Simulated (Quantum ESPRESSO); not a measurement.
## ZrN (Fm-3m): phonons by level of theory

Wanted: the same phonon run on ZrN (Fm-3m) at several levels.

Main program and level: Quantum ESPRESSO 7.5; DFT LDA, scalar-relativistic, plane waves, PseudoDojo norm-conserving pseudopotentials.

**1. Set-up**

It takes space group Fm-3m (No. 225, cubic). The conventional cell has a = 4.578 Å, b = 4.578 Å, c = 4.578 Å, α = 90.00°, β = 90.00°, γ = 90.00°. Nearest to Zr lie 6 N at 2.29 Å. Nearest to N lie 6 Zr at 2.29 Å. Farther neighbours and most contacts between anions are not listed.

**2. A first look**

A cheap run with smearing and empty bands tells whether the crystal has a gap, which decides between fixed occupations and smearing later on.

File probe.in:

```
 &control
    calculation='scf',
    prefix='x',
    outdir='./tmp',
    pseudo_dir='./pseudo',
    tprnfor=.true.,
    tstress=.true.,
    verbosity='high',
 /
 &system
    ibrav=0,
    nat=2,
    ntyp=2,
    ecutwfc=84.0,
    occupations='smearing',
    smearing='gaussian',
    degauss=0.01,
 /
 &electrons
    conv_thr=1.0d-07,
    mixing_beta=0.7,
    electron_maxstep=100,
 /
ATOMIC_SPECIES
 Zr     91.2240  Zr.upf
 N      14.0070  N.upf
CELL_PARAMETERS angstrom
     0.000000000    2.289000000    2.289000000
     2.289000000    0.000000000    2.289000000
     2.289000000    2.289000000    0.000000000
ATOMIC_POSITIONS crystal
 Zr     0.500000000   0.500000000   0.500000000
 N      0.000000000   0.000000000   0.000000000
K_POINTS automatic
 6 6 6 0 0 0
```

Run with:

```console
OMP_NUM_THREADS=1 mpirun -n 4 pw.x -nk 4 -in probe.in > probe.out
```

Output:

```text
[banners, grids, parts of the stress and lines that vanish by symmetry left out]
Program PWSCF v.7.5
     Message from routine setup:
     using ibrav=0 with symmetry is DISCOURAGED, use correct ibrav instead
[...]
kinetic-energy cutoff     =      84.0000  Ry
     charge density cutoff     =     336.0000  Ry
     scf convergence threshold =      1.0E-07
[...]
Exchange-correlation= SLA  PW   NOGX NOGC
                           (   1   4   0   0   0   0   0)
[...]
48 Sym. Ops., with inversion, found
[...]
(     0          1          0      )
                  (     0          0          1      )
[...]
( -0.0000000  1.0000000  0.0000000 )
                  ( -0.0000000  0.0000000  1.0000000 )
[...]
(     1          0         -1      )
                  (     0          0         -1      )
[...]
(  0.0000000 -1.0000000 -0.0000000 )
[...]
(    -1          1          0      )
                  (     0          1         -1      )
[...]
( -1.0000000  0.0000000 -0.0000000 )
                  ( -0.0000000  1.0000000 -0.0000000 )
[...]
number of k points=    16  Gaussian smearing, width (Ry)=  0.0100
[...]
End of self-consistent calculation
[...]
the Fermi energy is    17.7160 ev
!    total energy              =    -122.39161190 Ry
[...]
convergence has been achieved in  10 iterations
[...]
atom    1 type  1   force =     0.00000000    0.00000000   -0.00000000
     atom    2 type  2   force =    -0.00000000   -0.00000000    0.00000000
[...]
Total force =     0.000000     Total SCF correction =     0.000000
[...]
total   stress  (Ry/bohr**3)                   (kbar)     P=      -91.40
[...]
XML data file, charge density, pseudopotentials, collected wavefunctions

   JOB DONE.
```

Wall time 10 s (4 MPI ranks of Intel Xeon at 2.50GHz (Skylake/Cascade Lake), shared host).

Numbers from this step:

```yaml
volume_per_atom: 11.99 Å³
pressure: -9.14 GPa
gap_on_the_k_mesh: 0 eV
```

No gap opens on this mesh, so smearing is kept; the start stands at -9.1 GPa.

**3. Relaxing the cell and atoms**

The relaxation runs at a cutoff a fifth above that of the response, since stress converges more slowly with the basis than frequencies do. Forces and stress are brought to rest with tight thresholds.

File relax.in:

```
 &control
    calculation='vc-relax',
    prefix='x',
    outdir='./tmp',
    pseudo_dir='./pseudo',
    tprnfor=.true.,
    tstress=.true.,
    forc_conv_thr=2.0d-05,
    etot_conv_thr=1.0d-07,
    nstep=40,
 /
 &system
    ibrav=0,
    nat=2,
    ntyp=2,
    ecutwfc=101,
    occupations='smearing',
    smearing='mv',
    degauss=0.02,
 /
 &electrons
    conv_thr=1.0d-11,
    mixing_beta=0.7,
    electron_maxstep=100,
 /
 &ions
 /
 &cell
    press_conv_thr=0.2,
 /
ATOMIC_SPECIES
 Zr     91.2240  Zr.upf
 N      14.0070  N.upf
CELL_PARAMETERS angstrom
     0.000000000    2.289000000    2.289000000
     2.289000000    0.000000000    2.289000000
     2.289000000    2.289000000    0.000000000
ATOMIC_POSITIONS crystal
 Zr     0.500000000   0.500000000   0.500000000
 N      0.000000000   0.000000000   0.000000000
K_POINTS automatic
 14 14 14 0 0 0
```

Run with:

```console
OMP_NUM_THREADS=1 mpirun -n 4 pw.x -nk 4 -in relax.in > relax.out
```

Output:

```text
[banners, grids, parts of the stress and lines that vanish by symmetry left out]
[banner, memory and clock lines left out]
Program PWSCF v.7.5

[...]
kinetic-energy cutoff     =     101.0000  Ry
     charge density cutoff     =     404.0000  Ry
     scf convergence threshold =      1.0E-11
[...]
energy convergence thresh.=      1.0E-07
     force convergence thresh. =      2.0E-05
     press convergence thresh. =      2.0E-01
     Exchange-correlation= SLA  PW   NOGX NOGC
                           (   1   4   0   0   0   0   0)
[...]
48 Sym. Ops., with inversion, found
[...]
number of k points=   104  Marzari-Vanderbilt smearing, width (Ry)=  0.0200
[...]
End of self-consistent calculation
[...]
the Fermi energy is    17.5654 ev
!    total energy              =    -122.38912025 Ry
[...]
convergence has been achieved in  15 iterations
[...]
atom    1 type  1   force =     0.00000000    0.00000000   -0.00000000
     atom    2 type  2   force =    -0.00000000   -0.00000000    0.00000000
     Total force =     0.000000     Total SCF correction =     0.000000
[...]
total   stress  (Ry/bohr**3)                   (kbar)     P=      -89.31
[...]
number of bfgs steps    =   0
[...]
CELL_PARAMETERS (angstrom)
[...]
ATOMIC_POSITIONS (crystal)
Zr               0.5000000000        0.5000000000        0.5000000000
N                0.0000000000        0.0000000000       -0.0000000000
[...]
New effective cutoffs (rho, wfc):  414.97  104.13
[...]
End of self-consistent calculation
[...]
the Fermi energy is    18.4506 ev
!    total energy              =    -122.39059264 Ry
[...]
convergence has been achieved in   9 iterations
[...]
atom    1 type  1   force =     0.00000000   -0.00000000   -0.00000000
     atom    2 type  2   force =     0.00000000    0.00000000    0.00000000
     Total force =     0.000000     Total SCF correction =     0.000000
[...]
total   stress  (Ry/bohr**3)                   (kbar)     P=       34.71
[...]
number of bfgs steps    =   1
[...]
CELL_PARAMETERS (angstrom)
[...]
ATOMIC_POSITIONS (crystal)
Zr               0.5000000000        0.5000000000        0.5000000000
N                0.0000000000        0.0000000000       -0.0000000000
[...]
New effective cutoffs (rho, wfc):  411.49  103.26
[...]
End of self-consistent calculation
[...]
the Fermi energy is    18.2040 ev
!    total energy              =    -122.39080893 Ry
[...]
convergence has been achieved in   9 iterations
[...]
atom    1 type  1   force =     0.00000000    0.00000000    0.00000000
     atom    2 type  2   force =    -0.00000000    0.00000000    0.00000000
     Total force =     0.000000     Total SCF correction =     0.000000
[...]
total   stress  (Ry/bohr**3)                   (kbar)     P=       -1.92
[...]
number of bfgs steps    =   2
[...]
CELL_PARAMETERS (angstrom)
[...]
ATOMIC_POSITIONS (crystal)
[...]
New effective cutoffs (rho, wfc):  411.68  103.31
[...]
End of self-consistent calculation
[...]
the Fermi energy is    18.2170 ev
!    total energy              =    -122.39080962 Ry
[...]
convergence has been achieved in   7 iterations
[...]
atom    1 type  1   force =     0.00000000    0.00000000    0.00000000
     atom    2 type  2   force =     0.00000000    0.00000000    0.00000000
     Total force =     0.000000     Total SCF correction =     0.000000
[...]
total   stress  (Ry/bohr**3)                   (kbar)     P=       -0.04
[...]
number of bfgs steps    =   3
[...]
small trust_radius: resetting bfgs history
[...]
CELL_PARAMETERS (angstrom)
[...]
ATOMIC_POSITIONS (crystal)
[...]
New effective cutoffs (rho, wfc):  411.68  103.31
[...]
End of self-consistent calculation
[...]
the Fermi energy is    18.2173 ev
!    total energy              =    -122.39080962 Ry
[...]
convergence has been achieved in   4 iterations
[...]
atom    1 type  1   force =    -0.00000000    0.00000000    0.00000000
     atom    2 type  2   force =     0.00000000    0.00000000    0.00000000
     Total force =     0.000000     Total SCF correction =     0.000000
[...]
total   stress  (Ry/bohr**3)                   (kbar)     P=        0.02
[...]
bfgs converged in   5 scf cycles and   4 bfgs steps
[...]
End of BFGS Geometry Optimization
     Final enthalpy           =    -122.3908096247 Ry
     File ./tmp/x.bfgs deleted, as requested
[...]
CELL_PARAMETERS (angstrom)
[...]
ATOMIC_POSITIONS (crystal)
Zr               0.5000000000        0.5000000000        0.5000000000
N                0.0000000000       -0.0000000000       -0.0000000000
[...]
Final scf calculation at the relaxed structure.
[...]
kinetic-energy cutoff     =     101.0000  Ry
     charge density cutoff     =     404.0000  Ry
     scf convergence threshold =      1.0E-13
[...]
press convergence thresh. =      2.0E-01
     Exchange-correlation= SLA  PW   NOGX NOGC
                           (   1   4   0   0   0   0   0)
[...]
48 Sym. Ops., with inversion, found
[...]
number of k points=   104  Marzari-Vanderbilt smearing, width (Ry)=  0.0200
[...]
End of self-consistent calculation
[...]
the Fermi energy is    18.2173 ev
!    total energy              =    -122.39080498 Ry
[...]
convergence has been achieved in  17 iterations
[...]
atom    1 type  1   force =    -0.00000000    0.00000000   -0.00000000
     atom    2 type  2   force =     0.00000000    0.00000000   -0.00000000
     Total force =     0.000000     Total SCF correction =     0.000000
[...]
total   stress  (Ry/bohr**3)                   (kbar)     P=        0.01
[...]
XML data file, charge density, pseudopotentials, collected wavefunctions
```

It took 3.7 min on 4 MPI ranks.

The steps of the relaxation:

```csv
step,energy less that of the first step (eV),largest force (eV/Å),pressure (GPa),volume (Å³)
1,0.0000,0.0000,-8.93,23.99
2,-0.0200,0.0000,3.47,22.91
3,-0.0230,0.0000,-0.19,23.20
4,-0.0230,0.0000,0.00,23.19
5,-0.0230,0.0000,0.00,23.19
6,-0.0229,0.0000,0.00,23.19
```

| conventional cell, symmetrised | before | after | change |
| --- | --- | --- | --- |
| a (Å) | 4.578 | 4.526 | -1.1 % |
| b (Å) | 4.578 | 4.526 | -1.1 % |
| c (Å) | 4.578 | 4.526 | -1.1 % |
| volume (Å³/atom) | 11.99 | 11.59 | -3.3 % |

Final coordinates:

```
CELL_PARAMETERS angstrom
0.00000 2.26325 2.26325
2.26325 0.00000 2.26325
2.26325 2.26325 0.00000
ATOMIC_POSITIONS crystal
Zr 0.50000 0.50000 0.50000
N 0.00000 0.00000 0.00000
```

The last row of the table of steps is pw.x's closing run on a basis chosen anew for the final cell, so its energy can jump.

Numbers from this step:

```yaml
volume_per_atom: 11.59 Å³
pressure: 0.001 GPa
```

The volume changes by -3.3 % from the cell with which this run began.

**4. Ground state**

Perturbation theory inherits every error of the wavefunctions, so the threshold is set near the limit of the arithmetic. Smearing stays on, as the first look found no gap above 0.3 eV.

File scf.in:

```
 &control
    calculation='scf',
    prefix='x',
    outdir='./tmp',
    pseudo_dir='./pseudo',
    tprnfor=.true.,
    tstress=.true.,
 /
 &system
    ibrav=0,
    nat=2,
    ntyp=2,
    ecutwfc=84.0,
    occupations='smearing',
    smearing='mv',
    degauss=0.02,
 /
 &electrons
    conv_thr=1.0d-12,
    mixing_beta=0.7,
    electron_maxstep=100,
 /
ATOMIC_SPECIES
 Zr     91.2240  Zr.upf
 N      14.0070  N.upf
CELL_PARAMETERS angstrom
     0.000000000    2.263249783    2.263249783
     2.263249783    0.000000000    2.263249783
     2.263249783    2.263249783    0.000000000
ATOMIC_POSITIONS crystal
 Zr     0.500000000   0.500000000   0.500000000
 N      0.000000000   0.000000000   0.000000000
K_POINTS automatic
 14 14 14 0 0 0
```

Run with:

```console
OMP_NUM_THREADS=1 mpirun -n 4 pw.x -nk 4 -in scf.in > scf.out
```

Output:

```text
[banners, grids, parts of the stress and lines that vanish by symmetry left out]
[banner, memory and clock lines left out]
Program PWSCF v.7.5

[...]
kinetic-energy cutoff     =      84.0000  Ry
     charge density cutoff     =     336.0000  Ry
     scf convergence threshold =      1.0E-12
[...]
Exchange-correlation= SLA  PW   NOGX NOGC
                           (   1   4   0   0   0   0   0)
[...]
48 Sym. Ops., with inversion, found
[...]
number of k points=   104  Marzari-Vanderbilt smearing, width (Ry)=  0.0200
[...]
End of self-consistent calculation
[...]
the Fermi energy is    18.2173 ev
!    total energy              =    -122.39077807 Ry
[...]
convergence has been achieved in  16 iterations
[...]
atom    1 type  1   force =    -0.00000000    0.00000000   -0.00000000
     atom    2 type  2   force =     0.00000000   -0.00000000    0.00000000
     Total force =     0.000000     Total SCF correction =     0.000000
[...]
total   stress  (Ry/bohr**3)                   (kbar)     P=        0.00
[...]
XML data file, charge density, pseudopotentials, collected wavefunctions
```

Wall time 40 s (4 MPI ranks).

Read from the output:

* pressure: 0 GPa

The cell stands at 0 GPa, close enough for phonons.

**5. Linear response at Γ**

At q = 0 one unit cell holds all displacements; symmetry groups them into irreducible representations that are solved one by one. With smeared occupations no response to a homogeneous field can be asked.

File ph.in:

```
phonons
 &inputph
    prefix='x',
    outdir='./tmp',
    fildyn='g.dyn',
    tr2_ph=1.0d-18,
    alpha_mix(1)=0.4,
    nmix_ph=8,
 /
0.000000000000 0.000000000000 0.000000000000
```

Run with:

```console
OMP_NUM_THREADS=1 mpirun -n 4 ph.x -nk 4 -in ph.in > ph.out
```

Output:

```text
[banners, grids, parts of the stress and lines that vanish by symmetry left out]
[banner, memory and clock lines left out]
Program PHONON v.7.5

     ./tmp/x.save/

     IMPORTANT: XC functional enforced from input :
     Exchange-correlation= PW
                           (   1   4   0   0   0   0   0)
     Any further DFT definition will be discarded
     Please, verify this is what you really want

     G-vector sticks info

     Reading collected, re-writing distributed wavefunctions in ./tmp/

     Number and degeneracy of irreps per q-point
       N         xq(1)         xq(2)         xq(3)   N irreps
       1   0.000000000   0.000000000   0.000000000       2
        3   3

     Calculation of q =    0.0000000   0.0000000   0.0000000

     phonons

     bravais-lattice index     =            0
     lattice parameter (alat)  =       6.0485  a.u.
     unit-cell volume          =     156.4675 (a.u.)^3
     number of atoms/cell      =            2
     number of atomic types    =            2
     kinetic-energy cut-off    =      84.0000  Ry
     charge density cut-off    =     336.0000  Ry
     convergence threshold     =      1.0E-18
     beta                      =       0.4000
     number of iterations used =            8
     Exchange-correlation= PW
                           (   1   4   0   0   0   0   0)

     celldm(1)=    6.04848  celldm(2)=    0.00000  celldm(3)=    0.00000
     celldm(4)=    0.00000  celldm(5)=    0.00000  celldm(6)=    0.00000

     crystal axes: (cart. coord. in units of alat)
               a(1) = (  0.0000  0.7071  0.7071 )
               a(2) = (  0.7071  0.0000  0.7071 )
               a(3) = (  0.7071  0.7071  0.0000 )

     reciprocal axes: (cart. coord. in units 2 pi/alat)
               b(1) = ( -0.7071  0.7071  0.7071 )
               b(2) = (  0.7071 -0.7071  0.7071 )
               b(3) = (  0.7071  0.7071 -0.7071 )

     Atoms inside the unit cell:

     Cartesian axes

     site n.  atom      mass           positions (alat units)
        1  Zr     91.2240   tau(    1) = (    0.70711    0.70711    0.70711  )
        2  N      14.0070   tau(    2) = (    0.00000    0.00000    0.00000  )

     Computing dynamical matrix for
                    q = (   0.0000000   0.0000000   0.0000000 )

     49 Sym.Ops. (with q -> -q+G )

     G cutoff =  311.3668  (  16361 G-vectors)     FFT grid: ( 36, 36, 36)

     number of k points=   104  Marzari-Vanderbilt smearing, width (Ry)=  0.0200

     PseudoPot. # 1 for Zr read from file:
     ./pseudo/Zr.upf
     Pseudo is Norm-conserving + core correction, Zval = 12.0
     Using radial grid of 1584 points,  6 beta functions with:
                l(1) =   0
                l(2) =   0
                l(3) =   1
                l(4) =   1
                l(5) =   2
                l(6) =   2

     PseudoPot. # 2 for N  read from file:
     ./pseudo/N.upf
     Pseudo is Norm-conserving + core correction, Zval =  5.0
     Using radial grid of 1058 points,  4 beta functions with:
                l(1) =   0
                l(2) =   0
                l(3) =   1
                l(4) =   1

     Mode symmetry, O_h (m-3m)  point group:

     Atomic displacements:
     There are    2 irreducible representations

     Representation     1      3 modes -  To be done

     Representation     2      3 modes -  To be done

     Alpha used in Ewald sum =   2.8000

     Representation #   1 modes #   1   2   3

     Self-consistent Calculation
      iter #   1   av.it.:   6.3
      thresh= 1.000E-02 alpha_mix =  0.400 |ddv_scf|^2 =  5.684E-07
      iter #   2   av.it.:  10.9
      thresh= 7.539E-05 alpha_mix =  0.400 |ddv_scf|^2 =  6.739E-08
      iter #   3   av.it.:  11.3
      thresh= 2.596E-05 alpha_mix =  0.400 |ddv_scf|^2 =  6.921E-10
      iter #   4   av.it.:  11.6
      thresh= 2.631E-06 alpha_mix =  0.400 |ddv_scf|^2 =  3.573E-11
      iter #   5   av.it.:  11.7
      thresh= 5.978E-07 alpha_mix =  0.400 |ddv_scf|^2 =  4.860E-13
      iter #   6   av.it.:  11.1
      thresh= 6.972E-08 alpha_mix =  0.400 |ddv_scf|^2 =  8.903E-14
      iter #   7   av.it.:  12.0
      thresh= 2.984E-08 alpha_mix =  0.400 |ddv_scf|^2 =  1.687E-16
      iter #   8   av.it.:  11.9
      thresh= 1.299E-09 alpha_mix =  0.400 |ddv_scf|^2 =  6.832E-18
      iter #   9   av.it.:  11.9
      thresh= 2.614E-10 alpha_mix =  0.400 |ddv_scf|^2 =  7.268E-20

     End of self-consistent calculation

     Convergence has been achieved

     Representation #   2 modes #   4   5   6

     Self-consistent Calculation
      iter #   1   av.it.:   7.3
      thresh= 1.000E-02 alpha_mix =  0.400 |ddv_scf|^2 =  1.591E-06
      iter #   2   av.it.:  11.1
      thresh= 1.261E-04 alpha_mix =  0.400 |ddv_scf|^2 =  1.413E-07
      iter #   3   av.it.:  11.4
      thresh= 3.759E-05 alpha_mix =  0.400 |ddv_scf|^2 =  3.037E-09
      iter #   4   av.it.:  12.2
      thresh= 5.511E-06 alpha_mix =  0.400 |ddv_scf|^2 =  1.124E-11
      iter #   5   av.it.:  11.8
      thresh= 3.353E-07 alpha_mix =  0.400 |ddv_scf|^2 =  1.697E-12
      iter #   6   av.it.:  12.0
      thresh= 1.303E-07 alpha_mix =  0.400 |ddv_scf|^2 =  1.194E-13
      iter #   7   av.it.:  12.2
      thresh= 3.455E-08 alpha_mix =  0.400 |ddv_scf|^2 =  2.207E-16
      iter #   8   av.it.:  12.0
      thresh= 1.486E-09 alpha_mix =  0.400 |ddv_scf|^2 =  2.559E-17
      iter #   9   av.it.:  12.4
      thresh= 5.059E-10 alpha_mix =  0.400 |ddv_scf|^2 =  3.029E-19

     End of self-consistent calculation

     Convergence has been achieved

     Number of q in the star =    1
     List of q in the star:
          1   0.000000000   0.000000000   0.000000000

     Diagonalizing the dynamical matrix

     q = (    0.000000000   0.000000000   0.000000000 )

 **************************************************************************
     freq (    1) =       0.029110 [THz] =       0.971000 [cm-1]
     freq (    2) =       0.029110 [THz] =       0.971000 [cm-1]
     freq (    3) =       0.029110 [THz] =       0.971000 [cm-1]
     freq (    4) =      15.406108 [THz] =     513.892441 [cm-1]
     freq (    5) =      15.406108 [THz] =     513.892441 [cm-1]
     freq (    6) =      15.406108 [THz] =     513.892441 [cm-1]
 **************************************************************************

     Mode symmetry, O_h (m-3m)  point group:

     freq (   1-   3) =          1.0  [cm-1]   --> T_1u G_15  G_4- I
     freq (   4-   6) =        513.9  [cm-1]   --> T_1u G_15  G_4- I
```

Run time: 5.4 min. Hardware: 4 MPI ranks.

This step gave:

- largest acoustic frequency at the zone centre before the sum rule: 0.97 cm⁻¹
- highest optical zone-centre mode (no LO-TO term): 513.9 cm⁻¹
- lowest optical zone-centre mode: 513.9 cm⁻¹

The acoustic modes at Γ come out as far as 1.0 cm⁻¹ from zero, where they should vanish, a small numerical error.

(Continued in part 2 of 3.)

[Host names and launcher messages were left out of these logs when they were recorded.]

[Logs are printed without paths, hosts, clocks, repeated set-up lines and the standing remarks that a program may print on its own settings, such as how far it seeks lower states.]

[Hosts, paths, dates, database ids (printed as entryN), source tags and the programs' standing remarks are cut or masked in the printed files.]
